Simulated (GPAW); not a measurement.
# BN (P6_3mc): the B K absorption edge, part 4 of 4

How does the B K edge of BN (P6_3mc) move when the bonds are compressed or stretched?

GPAW 26.7.0; X-ray absorption from dipole matrix elements to empty bands, plane-wave PAW LDA.

So far. Step 10 (Spectrum with FCH, B atom 3): Against the first run the r.m.s. difference is 10 %. The highest intensity below 16 eV goes from 2.1 eV (3.54) to 1.9 eV (3.66).

The database entry behind the starting cell has ideal inner coordinates that were not refined, so it need not match the best structure at ambient conditions.

## (12) Spectrum with FCH, B atom 3

Shorter bonds are expected to push antibonding states and scattering resonances up, and longer ones down; the cell is scaled to test that.

Changed against the first core-hole run: volume scale from 1 to 1.06.

The input, xas.py:

```python
import numpy as np
from ase import Atoms
from ase.parallel import parprint, paropen
from gpaw import GPAW, PW, FermiDirac, Mixer, MixerDif, setup_paths
from gpaw.test import gen
setup_paths.insert(0, '.')
gen('B', name='fch1s', xcname='LDA', corehole=(1, 0, 1), write_xml=True)
from gpaw.mpi import world
world.barrier()

atoms = Atoms('N8B8',
    cell=[[-1.29286906, -2.2393149, -4.28135424],
     [1.29286906, 2.2393149, -4.28135424],
     [5.17147624, 0, 0]],
    scaled_positions=[[0.22916667, 0.89583333, 0.83333333],
     [0.72916667, 0.39583333, 0.83333333],
     [0.22916667, 0.89583333, 0.33333333],
     [0.72916667, 0.39583333, 0.33333333],
     [0.64583333, 0.97916667, 0.16666667],
     [0.14583333, 0.47916667, 0.16666667],
     [0.64583333, 0.97916667, 0.66666667],
     [0.14583333, 0.47916667, 0.66666667],
     [0.41666667, 0.08333333, 0.83333333],
     [0.91666667, 0.58333333, 0.83333333],
     [0.41666667, 0.08333333, 0.33333333],
     [0.91666667, 0.58333333, 0.33333333],
     [0.83333333, 0.16666667, 0.16666667],
     [0.33333333, 0.66666667, 0.16666667],
     [0.83333333, 0.16666667, 0.66666667],
     [0.33333333, 0.66666667, 0.66666667]],
    pbc=True)
atoms.calc = calc = GPAW(legacy_gpaw=True, mode=PW(500, force_complex_dtype=True), xc='LDA', setups={8: 'fch1s'},
    kpts={'size': (5, 5, 5), 'gamma': True}, occupations=FermiDirac(0.02),
    charge=0, mixer=Mixer(0.1, 5, 50), maxiter=150,
    convergence={'density': 0.0001, 'eigenstates': 1e-6}, txt='scf.txt')
energy = atoms.get_potential_energy() + calc.get_reference_energy()
ef = calc.get_fermi_level()
out = dict(energy=energy, fermi=ef, forces=atoms.get_forces().tolist())
parprint(f'all-electron energy {energy:.4f} eV, Fermi level {ef:.4f} eV')
ev = np.array([[calc.get_eigenvalues(k, s) for k in range(len(calc.get_ibz_k_points()))] for s in range(calc.get_number_of_spins())])
out['homo'], out['lumo'], out['counts'] = ev[ev < ef].max(), ev[ev > ef].min(), sorted(set((ev < ef).sum((0, 2)).tolist()))
out['filled'] = (ev[:, 0] < ef).sum(1).tolist()

from ase.units import Ha
from gpaw.xas import dipole_matrix_elements
nb = int(calc.get_number_of_electrons() / 2) + 62
top, nb = nb, nb + 8 + nb // 12
nscf = calc.fixed_density(kpts={'size': (6, 6, 6), 'gamma': True}, nbands=nb,
    convergence={'bands': top, 'eigenstates': 5e-3}, maxiter=60, txt='nscf.txt')
cell = atoms.cell.array
ops = [cell.T @ U.T @ np.linalg.inv(cell.T) for U in nscf.wfs.kd.symmetry.op_scc]
filled = [32]  # bands filled in the ground state, by spin
E = np.arange(-6, 34, 0.1)
fwhm = np.interp(E, [4, 25], [0.9, 3.5])
Y, X, zero, highest = 0, 0, 1e9, 1e9
for spin in range(nscf.get_number_of_spins()):
    wfs = nscf.wfs
    mine = wfs.bd.get_slice()  # this rank's bands
    A = dipole_matrix_elements(wfs.setups[8])
    eps = np.zeros((wfs.kd.nibzkpts, nb))
    d = np.zeros((3, A.shape[1], wfs.kd.nibzkpts, nb), complex)
    for kpt in wfs.kpt_u:
        if kpt.s == spin and 8 in kpt.P_ani:
            eps[kpt.k, mine] = kpt.eps_n * Ha
            d[:, :, kpt.k, mine] = (kpt.weight * wfs.nspins / 2) ** 0.5 * np.inner(A, kpt.P_ani[8])
    world.sum(eps)
    world.sum(d)
    T = np.einsum('amkn,bmkn->abkn', d, d.conj()).real
    T = sum(np.einsum('ai,ijkn,bj->abkn', R, T, R) for R in ops) / len(ops)
    empty = np.ones_like(eps, bool) & (np.arange(nb) >= filled[spin])
    zero, highest = min(zero, eps[empty].min()), min(highest, eps[:, top - 1].min())
    lines = [(eps, T, empty)] if spin == 0 else lines + [(eps, T, empty)]
for eps, T, empty in lines:
    f = np.einsum('aakn->akn', T).reshape(3, -1)
    x = eps.ravel() - zero
    w = np.interp(x, E, fwhm) / 2.35482
    g = np.exp(-0.5 * ((E[:, None] - x) / w) ** 2) / (w * (2 * np.pi) ** 0.5)
    Y = Y + (f * empty.ravel()) @ g.T
    X = X + (f * ~empty.ravel()) @ g.T
out.update(E=E.round(2).tolist(), xas=Y.tolist(), xes=X.tolist(), zero=zero, valid=highest - zero, nk=len(eps), nb=nb)
for i in range(0, len(E), 10):
    parprint(f'{E[i]:7.2f}', *(f'{v:10.3e}' for v in Y[:, i]))
import json
with paropen('out.json', 'w') as f:
    json.dump(out, f)
```

Run with:

```bash
$ OMP_NUM_THREADS=1 mpirun -n 4 gpaw python xas.py
```

Numbers of over 12 decimals in the logs are rounded to 6 here.

The program printed:

```text
Input parameters:
  convergence: {density: 0.0001,
                eigenstates: 1e-06}
  kpts: {gamma: True,
         size: (5, 5, 5)}
  maxiter: 150
  mixer: {backend: pulay,
          beta: 0.1,
          method: separate,
          nmaxold: 5,
          weight: 50}
  mode: {ecut: 500.0,
         force_complex_dtype: True,
         name: pw}
  occupations: {fixmagmom: False,
                name: fermi-dirac,
[...]
*p    :     0.346334
*d    :     0.000000
--------------------------------

Diagonalizing with gridspacing h=0.050

state   all-electron     PAW
-------------------------------
2s:      -0.864526    -0.865247
2p:      -0.653666    -0.654690
*d:                   -0.075592
*f:                   -0.015154
-------------------------------
all-electron energy -17035.7135 eV, Fermi level 10.1602 eV
[...]
32.00  1.276e-04  1.265e-04  1.158e-04
  33.00  1.360e-04  1.363e-04  1.279e-04
[key lines of the parts left out:]
Converged after 15 iterations.
Dipole moment: (-0.786488, -1.771035, -9.527592) |e|*Ang
Free energy:   -172.657562
Fermi level: 10.16021
```

It took 2.9 min on 4 MPI ranks of Arm Neoverse V2, shared host; peak memory 0.55 GiB; 11 min of CPU time.

| E (eV) | first run | this run |
| --- | --- | --- |
| -2.0 | 0.00 | 0.00 |
| -1.0 | 0.00 | 0.00 |
| 0.0 | 0.34 | 0.92 |
| 1.0 | 2.88 | 3.20 |
| 2.0 | 3.53 | 3.62 |
| 3.0 | 2.20 | 2.02 |
| 4.0 | 1.69 | 1.28 |
| 5.0 | 0.90 | 0.94 |
| 6.0 | 0.96 | 0.86 |
| 7.0 | 0.82 | 0.68 |
| 8.0 | 0.59 | 0.56 |
| 9.0 | 0.55 | 0.58 |
| 10.0 | 0.57 | 0.51 |
| 11.0 | 0.50 | 0.32 |
| 12.0 | 0.33 | 0.21 |
| 13.0 | 0.26 | 0.32 |
| 14.0 | 0.40 | 0.54 |
| 15.0 | 0.56 | 0.61 |
| 16.0 | 0.59 | 0.59 |
| 17.0 | 0.59 | 0.67 |
| 18.0 | 0.69 | 0.75 |
| 19.0 | 0.75 | 0.65 |
| 20.0 | 0.65 | 0.50 |
| 21.0 | 0.52 | 0.40 |
| 22.0 | 0.42 | 0.35 |

The scaled spectrum changes by 20 % r.m.s. A shift of -0.4 eV leaves 9 %. The highest intensity below 16 eV goes from 2.1 eV (3.54) to 1.8 eV (3.78).

The photon energy of the zero moves by +0.18 eV.

## (13) The volumes side by side

| volume | nearest distance (Å) | shift of the zero (eV) | maximum 1 (eV above own zero) | maximum 2 (eV above own zero) |
| --- | --- | --- | --- | --- |
| 0.94 | 1.524 | -0.23 | 2.4 | 19.9 |
| 0.97 | 1.540 | -0.11 | 2.2 | 19.4 |
| 1 | 1.555 | +0.00 | 2.1 | 18.9 |
| 1.03 | 1.571 | +0.10 | 1.9 | 18.4 |
| 1.06 | 1.586 | +0.18 | 1.8 | 18.0 |

The curves, each shifted by its zero's change so that they share one photon-energy axis, counted from the zero at V × 1:

| E (eV) | V × 0.94 | V × 0.97 | V × 1 | V × 1.03 | V × 1.06 |
| --- | --- | --- | --- | --- | --- |
| -2.0 | 0.00 | 0.00 | 0.00 | 0.00 | 0.00 |
| -1.0 | 0.00 | 0.00 | 0.00 | 0.00 | 0.00 |
| 0.0 | 0.30 | 0.31 | 0.34 | 0.39 | 0.45 |
| 1.0 | 2.52 | 2.71 | 2.88 | 3.04 | 3.19 |
| 2.0 | 3.29 | 3.41 | 3.53 | 3.66 | 3.77 |
| 3.0 | 2.32 | 2.25 | 2.20 | 2.16 | 2.12 |
| 4.0 | 1.97 | 1.83 | 1.69 | 1.57 | 1.47 |
| 5.0 | 0.92 | 0.89 | 0.90 | 0.92 | 0.93 |
| 6.0 | 1.01 | 0.99 | 0.96 | 0.93 | 0.89 |
| 7.0 | 0.93 | 0.87 | 0.82 | 0.77 | 0.72 |
| 8.0 | 0.71 | 0.64 | 0.59 | 0.57 | 0.56 |
| 9.0 | 0.55 | 0.54 | 0.55 | 0.57 | 0.58 |
| 10.0 | 0.56 | 0.57 | 0.57 | 0.56 | 0.54 |
| 11.0 | 0.57 | 0.54 | 0.50 | 0.43 | 0.36 |
| 12.0 | 0.48 | 0.41 | 0.33 | 0.26 | 0.22 |
| 13.0 | 0.34 | 0.29 | 0.26 | 0.26 | 0.28 |
| 14.0 | 0.34 | 0.36 | 0.40 | 0.45 | 0.50 |
| 15.0 | 0.48 | 0.52 | 0.56 | 0.59 | 0.61 |
| 16.0 | 0.58 | 0.59 | 0.59 | 0.59 | 0.59 |
| 17.0 | 0.58 | 0.58 | 0.59 | 0.62 | 0.65 |
| 18.0 | 0.62 | 0.65 | 0.69 | 0.73 | 0.75 |
| 19.0 | 0.72 | 0.75 | 0.75 | 0.72 | 0.68 |
| 20.0 | 0.75 | 0.71 | 0.65 | 0.59 | 0.53 |

## (14) What came out

| Property | Result |
| --- | --- |
| absorber and edge | B K, atom 3 of the ground-state input (counted from 1) |
| surroundings | 3 N at 1.56 Å and 1 N at 1.57 Å (tetrahedral, site symmetry 3m) |
| highest intensity below 16 eV | 2.1 eV above the zero, height 3.54 |
| photon energy of the zero, with the added terms | 190.2 eV (raw 195.8 eV; LDA puts this hole about 2 eV below PBE, itself good to a few eV) |

What this shows: From V × 0.94 to V × 1.06 the nearest distance grows by 0.062 Å and the zero moves by +0.41 eV. Above their own zero, the maxima move from 2.4 to 1.8 eV and from 19.9 to 18.0 eV. The one highest in energy moves most, in the direction that the rule ΔE·R² ≈ constant for scattering resonances gives. The B K edge of atom 3, with 3 N at 1.56 Å and 1 N at 1.57 Å (tetrahedral, site symmetry 3m), has its highest intensity of the first 16 eV at 2.1 eV above the zero, near 192 eV in photon energy (LDA puts this hole about 2 eV below PBE, itself good to a few eV), 3.5 times the mean level of the first 20 eV (Gaussian full width 0.9 eV up to 4 eV, rising linearly to 3.5 eV at 25 eV). At the B K edge of atom 3 polarisation matters most near 2.1 eV, where the curves differ by 2.4 on this scale. The holes are only 4.9 Å apart, so the shape is probably not converged with cell size; no larger cell was run here. The mesh is coarse (0.27 Å⁻¹ between points), so small maxima may be mesh ripples. Lifetime broadening is put in by hand, and intensities beyond about 20 eV depend on it and on the partial waves; weight that the partial waves miss at high energy is lost. The structure is a published determination, not relaxed.

[Banner, clock and machine lines of the logs are left out without a mark of their own.]

[Logs are printed without paths, hosts, clocks, repeated set-up lines and the standing remarks that a program may print on its own settings, such as how far it seeks lower states.]

[Hosts, paths, dates, database ids (printed as entryN), source tags and the programs' standing remarks are cut or masked in the printed files.]

[Lists of maxima count a maximum above −3 eV only where it reaches 4 % of the highest in the window and stands out from its surroundings by 2 % of it (1.5 % where it reaches 55 %); shoulders and weaker maxima are passed over, and of the rest the first, up to two pre-edge ones and the few strongest are named.]
